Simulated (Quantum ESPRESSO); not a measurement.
# Monolayer H-MoTe2: surface electronic structure

How far below the vacuum do the levels of monolayer H-MoTe2 lie, and where along the normal do they sit?

What experiments report for this system:
- Band energy, valence band maximum at K minus valence band top at Gamma: 0.615 eV (ARPES (He I, 21.2 eV); pristine exfoliated monolayer, measured at 30-40 K). “Direct Measurement of the Electronic Structure and band gap nature of atomic-layer-thick 2H-MoTe2”, 2020, arxiv:2001.05894.
- Spin–orbit splitting, valence band spin splitting at K: 212 meV (ARPES, Gaussian fit of EDC; pristine exfoliated monolayer, measured at 30-40 K). “Direct Measurement of the Electronic Structure and band gap nature of atomic-layer-thick 2H-MoTe2”, 2020, arxiv:2001.05894.

Main program and level: Quantum ESPRESSO 7.5; DFT, PBE, plane waves, ultrasoft GBRV pseudopotentials, scalar-relativistic, in the first sound run; inputs show where later runs differ.

Report form: the programs' logs are mostly left out.

## (1) Set-up

Symmetry: P6_3/mmc, No. 194, hexagonal system. Conventional cell: a = 3.518 Å, b = 3.518 Å, c = 13.974 Å, α = 90.00°, β = 90.00°, γ = 120.00°. Te has 3 Mo at 2.72 Å nearest. Nearest to Mo lie 6 Te at 2.72 Å. Farther neighbours and most contacts between anions are not listed.

## (2) The crystal that the slab is cut from: self-consistent run

The crystal itself, as given and without relaxation, is the reference for what the surface changes.

Input file scf.in:

```
&control
  calculation = 'scf'
  prefix = 'pes'
  outdir = './tmp'
  pseudo_dir = './pp'
  tprnfor = .true.
  tstress = .true.
/
&system
  ibrav = 0
  nat = 6
  ntyp = 2
  ecutwfc = 40.0
  ecutrho = 200.0
  occupations = 'smearing'
  nbnd = 38
  smearing = 'fd'
  degauss = 0.00147
/
&electrons
  conv_thr = 6e-09
  mixing_beta = 0.5
  electron_maxstep = 120
/
ATOMIC_SPECIES
Te 127.6000 te_pbe_v1.uspp.F.UPF
Mo 95.9500 mo_pbe_v1.uspp.F.UPF
CELL_PARAMETERS angstrom
 3.518200000 0.000000000 0.000000000
 -1.759100000 3.046850576 0.000000000
 0.000000000 0.000000000 13.973600000
ATOMIC_POSITIONS crystal
Te 0.666666667 0.333333333 0.379000000
Te 0.333333333 0.666666667 0.879000000
Te 0.666666667 0.333333333 0.121000000
Te 0.333333333 0.666666667 0.621000000
Mo 0.666666667 0.333333333 0.750000000
Mo 0.333333333 0.666666667 0.250000000
K_POINTS automatic
12 12 2 0 0 0
```

Started as:

```
$ OMP_NUM_THREADS=1 mpirun -n 8 pw.x -nk 8 -in scf.in > scf.out
```

It took 24 s on 8 MPI ranks of Arm Neoverse V1, shared host.

This step gave:

| Quantity | Value |
| --- | --- |
| free energy | -5235.0731 eV |
| Fermi energy | 10.46 eV |
| pressure | 3.773 GPa |
| gap on the k-mesh | 0.7040 eV |

At this lattice the functional leaves a pressure of 3.8 GPa, which widens the bands against the functional's own equilibrium.

The run ends at a pressure of 3.77 GPa, with forces up to 0.30 eV/Å.

## (3) The crystal that the slab is cut from: levels for the DOS

The levels for the density of states are solved on the fixed potential, without another SCF cycle.

nscf.in, as its differences from scf.in of step 2:

```diff
@@ -1,3 +1,3 @@
 &control
-  calculation = 'scf'
+  calculation = 'nscf'
   prefix = 'pes'
@@ -5,4 +5,3 @@
   pseudo_dir = './pp'
-  tprnfor = .true.
-  tstress = .true.
+  verbosity = 'high'
 /
@@ -23,2 +22,3 @@
   electron_maxstep = 120
+  diago_full_acc = .true.
 /
@@ -39,2 +39,2 @@
 K_POINTS automatic
-12 12 2 0 0 0
+12 12 4 0 0 0
```

Started as:

```
$ OMP_NUM_THREADS=1 mpirun -n 8 pw.x -nk 8 -in nscf.in > nscf.out
```

Elapsed: 29 s, on 8 MPI ranks.

## (4) Projected DOS and spectra

projwfc.x splits the states by atom and shell, which the spectra need, since each shell has its own cross section.

Input file projwfc.in:

```
&projwfc
  prefix = 'pes'
  outdir = './tmp'
  filpdos = 'pes'
  ngauss = 0
  degauss = 0.00735
  DeltaE = 0.05
  Emin = -19.54
  Emax = 22.46
/
```

Started as:

```
$ OMP_NUM_THREADS=1 mpirun -n 8 projwfc.x -nk 8 -in projwfc.in > projwfc.out
```

Run time: 1.7 s. Hardware: 8 MPI ranks; 13 s of CPU time.

Numbers from this step:

```yaml
zero_of_energy: valence-band maximum
gap_from_the_dos_mesh: 0.704 eV
share_of_occupied_states_in_no_projected_shell: 0.0067 of the occupied states in the window
```

The spectra weight each projected shell by its atomic cross section (Dirac–Hartree–Slater) and angular factor, for unpolarised light with the analyser at 54.7° from the beam. Broadening, on top of any smearing of the DOS itself: a Gaussian of 0.45 eV and a Lorentzian of 0.05 eV plus 0.05 times the binding energy (full widths). Curves are cut 10 eV under the photon energy, above any shell that the free atom's threshold puts out of reach, or at the lower edge of the window: 11.2 eV at 21.2 eV, 14.8 eV at 100 eV, 14.8 eV at 1486.7 eV and 14.8 eV at 9251.7 eV. Dipole terms alone, which is rough above 3 keV; no background, satellites or final-state effects.

How the area divides among the shells (%):

```tsv
shell	21.2 eV	100 eV	1486.7 eV	9251.7 eV
Te 5s	0.2	32.2	21.8	47.3
Te 5p	28.3	37.7	39.6	45.6
Mo 5s	0.0	1.7	0.9	1.7
Mo 4d	71.2	27.4	36.8	4.7
```

Cross sections used, in Mb an electron:

```tsv
shell	21.2 eV	100 eV	1486.7 eV	9251.7 eV
Te 5s	0.034	0.042	8.4e-4	2.5e-5
Te 5p	1.4	0.020	6.2e-4	9.8e-6
Mo 5s	0.022	0.014	2.2e-4	5.6e-6
Mo 4d	5.0	0.021	8.4e-4	1.5e-6
```

## (5) Relaxation

System of this step: Te2Mo. The cell holds 3 atoms: 2 Te and 1 Mo. Cell: a = 3.518 Å, b = 3.518 Å, c = 18.605 Å, α = 90.0°, β = 90.0°, γ = 120.0°. It derives from Te2Mo. How the cell was made: sheets cut from a layered crystal; 1 sheet. Regions: L1, 1 atom (1 Te); L2, 1 atom (1 Mo); L3, 1 atom (1 Te). Vacuum lies along c.

The cut or typed positions aren't at rest, and spectra shift with geometry, so the relaxation comes first. A dispersion term is on.

Input file relax.in:

```
&control
  calculation = 'relax'
  prefix = 'pes'
  outdir = './tmp'
  pseudo_dir = './pp'
  tprnfor = .true.
  nstep = 45
  forc_conv_thr = 0.00117
/
&system
  ibrav = 0
  nat = 3
  ntyp = 2
  ecutwfc = 40.0
  ecutrho = 200.0
  occupations = 'smearing'
  nbnd = 21
  smearing = 'fd'
  degauss = 0.00147
  vdw_corr = 'dft-d3'
  dftd3_version = 4
/
&electrons
  conv_thr = 3e-09
  mixing_beta = 0.3
  electron_maxstep = 120
  mixing_mode = 'local-TF'
/
&ions
/
ATOMIC_SPECIES
Te 127.6000 te_pbe_v1.uspp.F.UPF
Mo 95.9500 mo_pbe_v1.uspp.F.UPF
CELL_PARAMETERS angstrom
 3.518200000 0.000000000 0.000000000
 -1.759100000 3.046850576 0.000000000
 0.000000000 0.000000000 18.605188800
ATOMIC_POSITIONS crystal
Te 0.666666667 0.333333333 0.596886649
Mo 0.333333333 0.666666667 0.500000000
Te 0.666666667 0.333333333 0.403113351
K_POINTS automatic
6 6 1 0 0 0
```

Started as:

```
$ OMP_NUM_THREADS=1 mpirun -n 8 pw.x -nk 4 -in relax.in > relax.out
```

The job ended after 23 s (8 MPI ranks).

The steps of the relaxation:

```tsv
step	energy less that of the first step (eV)	largest force (eV/Å)
1	0.0000	0.2424
2	-0.0021	0.1712
3	-0.0035	0.0937
4	-0.0041	0.0016
```

The atoms that moved most (Å):

```tsv
atom	dx	dy	dz	length
Te1	0.000	0.000	0.017	0.017
Te3	0.000	0.000	-0.017	0.017
```

The relaxed structure:

```
CELL_PARAMETERS angstrom
3.51820 0.00000 0.00000
-1.75910 3.04685 0.00000
0.00000 0.00000 18.60519
ATOMIC_POSITIONS crystal
Te 0.66667 0.33333 0.59781
Mo 0.33333 0.66667 0.50000
Te 0.66667 0.33333 0.40219
```

A gap read on the k-mesh alone can miss the band edges.

Numbers from this step:

* free energy: -2618.7340 eV
* Fermi energy: 1.384 eV
* gap on the k-mesh: 1.154 eV

The relaxation ends 1.4 meV an atom lower, with a largest force of 0.0016 eV/Å.

## (6) Self-consistent run

The self-consistent run comes first.

Input file scf.in:

```
&control
  calculation = 'scf'
  prefix = 'pes'
  outdir = './tmp'
  pseudo_dir = './pp'
  tprnfor = .true.
/
&system
  ibrav = 0
  nat = 3
  ntyp = 2
  ecutwfc = 40.0
  ecutrho = 200.0
  occupations = 'smearing'
  nbnd = 21
  smearing = 'fd'
  degauss = 0.00147
/
&electrons
  conv_thr = 3e-09
  mixing_beta = 0.3
  electron_maxstep = 120
  mixing_mode = 'local-TF'
/
ATOMIC_SPECIES
Te 127.6000 te_pbe_v1.uspp.F.UPF
Mo 95.9500 mo_pbe_v1.uspp.F.UPF
CELL_PARAMETERS angstrom
 3.518199740 0.000000000 0.000000000
 -1.759099870 3.046848930 0.000000000
 0.000000000 0.000000000 18.605186640
ATOMIC_POSITIONS crystal
Te 0.666666670 0.333333330 0.597806720
Mo 0.333333330 0.666666670 0.500000000
Te 0.666666670 0.333333330 0.402193280
K_POINTS automatic
12 12 1 0 0 0
```

Started as:

```
$ OMP_NUM_THREADS=1 mpirun -n 8 pw.x -nk 8 -in scf.in > scf.out
```

Wall time 18 s (8 MPI ranks); 2.4 min of CPU time.

This step gave:

```
free energy       : -2617.5625 eV
gap on the k-mesh : 1.156 eV
```

## (7) Planar potential and vacuum level

pp.x writes the bare plus Hartree potential and average.x takes its planar mean, whose flat part in the vacuum is the vacuum level.

Input file pp.in:

```
&inputpp
  prefix = 'pes'
  outdir = './tmp'
  filplot = 'v.dat'
  plot_num = 11
/
```

Input file average.in:

```
1
v.dat
1.0
400
3
3.779
```

Started as:

```
$ OMP_NUM_THREADS=1 pp.x -in pp.in > pp.out
$ OMP_NUM_THREADS=1 average.x < average.in > average.out
```

Run time: 1.9 s. Hardware: 1 MPI rank.

This step gave:

```yaml
ionisation_potential_upper_face: 4.799 eV
upper_vacuum_level_less_the_lowest_empty_level_kohn_sham_affinity: 3.643 eV
ionisation_potential_lower_face: 4.799 eV
```

From the valence-band maximum. Planar mean, electrostatic potential against z:

```tsv
z (Å)	planar mean, electrostatic potential (eV)
0.0	4.80
0.5	4.80
1.0	4.80
1.5	4.80
2.0	4.80
2.5	4.80
3.0	4.80
3.5	4.80
4.0	4.79
4.5	4.78
5.0	4.73
5.5	4.53
6.0	3.72
6.5	0.874
7.0	11.0
7.5	21.9
8.0	8.89
8.5	-4.36
9.0	-16.5
9.5	-19.2
10.0	-5.79
10.5	4.73
11.0	21.0
11.5	14.8
12.0	0.891
12.5	3.36
13.0	4.44
13.5	4.71
14.0	4.78
14.5	4.79
15.0	4.80
15.5	4.80
16.0	4.80
16.5	4.80
17.0	4.80
17.5	4.80
18.0	4.80
18.5	4.80
```

## (8) Bands by layer

The bands are solved at chosen points on the fixed potential, and their plane-wave coefficients give each state's share by layer.

Input file bands.in:

```
&control
  calculation = 'bands'
  prefix = 'pes'
  outdir = './tmp'
  pseudo_dir = './pp'
  verbosity = 'high'
/
&system
  ibrav = 0
  nat = 3
  ntyp = 2
  ecutwfc = 40.0
  ecutrho = 200.0
  occupations = 'smearing'
  nbnd = 21
  smearing = 'fd'
  degauss = 0.00147
/
&electrons
  conv_thr = 3e-09
  mixing_beta = 0.3
  electron_maxstep = 120
  mixing_mode = 'local-TF'
  diago_full_acc = .true.
/
ATOMIC_SPECIES
Te 127.6000 te_pbe_v1.uspp.F.UPF
Mo 95.9500 mo_pbe_v1.uspp.F.UPF
CELL_PARAMETERS angstrom
 3.518199740 0.000000000 0.000000000
 -1.759099870 3.046848930 0.000000000
 0.000000000 0.000000000 18.605186640
ATOMIC_POSITIONS crystal
Te 0.666666670 0.333333330 0.597806720
Mo 0.333333330 0.666666670 0.500000000
Te 0.666666670 0.333333330 0.402193280
K_POINTS crystal
48
 0.33333333 0.33333333 0.00000000 1
 0.31666667 0.31666667 0.00000000 1
 0.30000000 0.30000000 0.00000000 1
 0.28333333 0.28333333 0.00000000 1
 0.26666667 0.26666667 0.00000000 1
 0.25000000 0.25000000 0.00000000 1
 ! [... 40 more points ...]
 0.36666667 0.26666667 0.00000000 1
 0.35000000 0.30000000 0.00000000 1
```

Started as:

```
$ OMP_NUM_THREADS=1 mpirun -n 8 pw.x -nk 8 -in bands.in > bands.out
```

Elapsed: 15 s, on 8 MPI ranks; 2 min of CPU time.

A(k,E), total over k along the path and E. Zero: valence-band maximum.

Ten even steps from '_' (0.02 eV⁻¹) to '@' (4.83 eV⁻¹), each cell a mean:
```
----::__________..----========--..________..--------::::----
____..::--::::--::::::==##++::::------------======----..____
________________..--##@@%%@@##==..______::----::--::________
--::..__________--++++..____==++==--::--..________..--::----
::--++++++++****++--__________::++====--......::::--==++--::
::----====------..______________..------++++++====------::::
::..____..::..__________________________________________..::
____________________________________________________________
::----::..________________________________..::::::--------::
______..::--==++******######**++==--------------..__________
______..::------==++====--====**####**==--::....::..________
::----::..::::..----++##%%%%++--::--====----------++==--::::
..____..::....--::++==::..::==++::____::----------..::..__..
::----++------====..____________====..__________..::--++--::
==++**++==++++::__________________::++::..::::::::----======
--::__..--::..______________________..++--....__________::--
--::------------..______________..::----::--..______....::--
--==--::..______..--::::....::--::______::::::::::----==++==
______________________......______________::--::::--::..____
______________________________________________..____________
____________________________________________________________
____________________________________________________________
```
Columns: k along the path (Å⁻¹) from 0 to 2.82; rows upwards: E (eV) from -7.07 to 4.24.

A(k,E), top over k along the path and E. Zero: valence-band maximum.

Ten even steps from '_' (0.00 eV⁻¹) to '@' (1.70 eV⁻¹), each cell a mean:
```
......____________..::------::::..__________::::::::::......
______..::::::::::::::==##++::::::::::::::----==--::..______
________________..--##@@%%@@##==..______..::::..::::________
....____________::==++..____====--::::::..________..::__....
..::--::::----====--__________::==----::..__________..::::..
............::::..______________..::::::::::......________..
__________..________________________________________________
____________________________________________________________
____..____________________________________..::::::......____
________....::--==--------------::....::::::......__________
______..::--::::..::::......::::======::....____....________
::::::::........::....------::......::----::::::::==--::::::
________::....::..----......::--..____....::::::::..::..____
::::--==::::::--::______________::::______________..::==--::
====++==--==--..__________________..==..............::--====
::::__..::::________________________..==--..____________::::
--::::--::::......________________..::::::--..______......--
------::..______........__........______::..::--------====--
________________________..________________..::::::::::..____
____________________________________________________________
____________________________________________________________
____________________________________________________________
```
Columns: k along the path (Å⁻¹) from 0 to 2.82; rows upwards: E (eV) from -7.07 to 4.24.

A(k,E), middle over k along the path and E. Zero: valence-band maximum.

Ten even steps from '0' (0.00 eV⁻¹) to '9' (1.81 eV⁻¹), each cell a mean:
```
221000000000000000000022222122
001121111001210011111122222100
000000000123233100001111110000
441000002220001222121000012344
236755553200000132332123456522
344553321000000012336787755433
320012100000000000000000000123
100000000000000000000000000001
554321000000000000000011134455
000133443345554333333222100000
000000134443334565433211100000
111001112369997322211111121111
000010011431113420011121101000
111211123100000032000000011211
122222210000000001211222222211
110011100000000000122100000011
000112221000000012220000000000
111100001221112220001000000111
000000000001110000000000000000
000000000000000000000000000000
000000000000000000000000000000
000000000000000000000000000000
```
Columns: k along the path (Å⁻¹) from 0 to 2.82; rows upwards: E (eV) from -7.07 to 4.24.

Peaks of A(k,E) at the labelled points: for each region the eleven nearest the zero at most, each over 6 % of that point's highest, and the highest may be left out; weight and spread sum the levels within three half widths or 0.3 eV, so near peaks share levels. Peaks of the spectral function, the first 40 of 85 rows:

```tsv
point	weight on	E (eV)	A (1/eV)	weight near the peak	rms spread of levels (eV)
K	total	-4.57	4.618	2	0.065
K	total	-4.51	4.63	2	0.065
K	total	-3.89	3.424	1	0
K	total	-3.01	5.159	2	0.051
K	total	-1.83	3.264	1	0
K	total	-0.01	3.238	1	0
K	total	1.15	3.331	1	0
K	total	1.73	3.346	1	0
K	total	2.53	3.283	1	0
K	total	4.07	3.276	1	0
K	top	-4.49	1.448	0.608	0.065
K	top	-3.89	1.059	0.309	0
K	top	-3.05	1.762	0.66	0.049
K	top	-1.83	0.89	0.273	0
K	top	-0.01	0.338	0.103	0
K	top	1.15	0.18	0.046	0
K	top	1.73	0.869	0.268	0
K	top	2.53	0.437	0.131	0
K	top	4.07	0.611	0.185	0
K	middle	-4.59	0.475	0.179	0.06
K	middle	-3.89	0.467	0.138	0
K	middle	-2.97	1.099	0.349	0.022
K	middle	-1.83	0.577	0.175	0
K	middle	-0.01	2.123	0.662	0
K	middle	1.15	1.893	0.578	0
K	middle	1.73	0.935	0.266	0
K	middle	2.53	1.808	0.558	0
K	middle	4.07	0.9	0.273	0
Γ	total	-5.07	3.199	1	0
Γ	total	-1.87	4.079	3	0.124
Γ	total	-1.63	6.909	3	0.124
Γ	total	-0.85	6.862	3	0.134
Γ	total	-0.57	3.977	3	0.134
Γ	total	3.11	7.344	4	0.127
Γ	total	3.35	7.44	4	0.127
Γ	total	3.79	3.812	1	0
Γ	total	4.27	3.533	1	0
Γ	top	-5.07	0.71	0.222	0
Γ	top	-1.89	1.128	0.503	0.125
Γ	top	-1.63	0.713	0.503	0.125
```

States with weight above 0.08 nearest the zero at K of the zone, within the window kept, -5.5 to 4.3 eV (levels that the program groups as degenerate share a row):

```tsv
E (eV)	weight, total	weight, top	weight, middle
-4.47	1.00	0.33	0.06
-3.89	1.00	0.31	0.14
-3.06	1.00	0.41	0.02
-2.96	1.00	0.25	0.33
-1.82	1.00	0.27	0.17
0.00	1.00	0.10	0.66
1.16	1.00	0.05	0.58
1.74	1.00	0.27	0.27
2.53	1.00	0.13	0.56
4.08	1.00	0.18	0.27
```

States with weight above 0.08 nearest the zero at Γ of the zone, within the window kept, -5.5 to 4.3 eV (levels that the program groups as degenerate share a row):

```tsv
E (eV)	weight, total	weight, top	weight, middle
-5.06	1.00	0.22	0.37
-1.88	1.00	0.33	0.06
-1.62	2.00	0.17	1.19
-0.85	2.00	0.26	0.63
-0.56	1.00	0.20	0.26
3.11	2.00	0.70	0.20
3.36	2.00	0.74	0.31
3.80	1.00	0.21	0.01
4.27	1.00	0.29	0.01
```

States with weight above 0.08 nearest the zero at M of the zone, within the window kept, -5.5 to 4.3 eV (levels that the program groups as degenerate share a row):

```tsv
E (eV)	weight, total	weight, top	weight, middle
-3.38	1.00	0.22	0.38
-2.29	1.00	0.20	0.22
-1.75	1.00	0.30	0.14
-0.79	1.00	0.16	0.38
-0.27	1.00	0.33	0.12
1.47	1.00	0.07	0.73
1.74	1.00	0.12	0.51
3.21	1.00	0.24	0.20
3.63	1.00	0.33	0.20
3.88	1.00	0.24	0.33
```

## (9) With spin–orbit coupling: self-consistent run

This step: DFT, PBE, plane waves, norm-conserving PseudoDojo pseudopotentials, with spin-orbit coupling (Quantum ESPRESSO 7.5).

Spin–orbit coupling splits and shifts levels of heavy atoms, so the bands are solved again with spinors.

scf.in, as its differences from that of step 6:

```diff
@@ -11,8 +11,10 @@
   ntyp = 2
-  ecutwfc = 40.0
-  ecutrho = 200.0
+  ecutwfc = 80.0
+  ecutrho = 320.0
   occupations = 'smearing'
-  nbnd = 21
+  nbnd = 62
   smearing = 'fd'
   degauss = 0.00147
+  noncolin = .true.
+  lspinorb = .true.
 /
@@ -25,4 +27,4 @@
 ATOMIC_SPECIES
-Te 127.6000 te_pbe_v1.uspp.F.UPF
-Mo 95.9500 mo_pbe_v1.uspp.F.UPF
+Te 127.6000 Te.upf
+Mo 95.9500 Mo.upf
 CELL_PARAMETERS angstrom
```

Started as:

```
$ OMP_NUM_THREADS=1 mpirun -n 8 pw.x -nk 8 -in scf.in > scf.out
```

It took 3.9 min on 8 MPI ranks; 31 min of CPU time.

This step gave:

| Property | Result |
| --- | --- |
| free energy | -7617.0385 eV |
| Fermi energy | 2.473 eV |
| gap on the k-mesh | 1.026 eV |

(Continued in part 2 of 2.)

[Logs are printed without paths, hosts, clocks, repeated set-up lines and the standing remarks that a program may print on its own settings, such as how far it seeks lower states.]

[Hosts, paths, dates, database ids (printed as entryN), source tags and the programs' standing remarks are cut or masked in the printed files.]

[Maps of the electrostatic potential energy from the unnamed code leave out the sawtooth potential of an applied field or a dipole correction, so their vacuum need not be flat; work functions include it.]
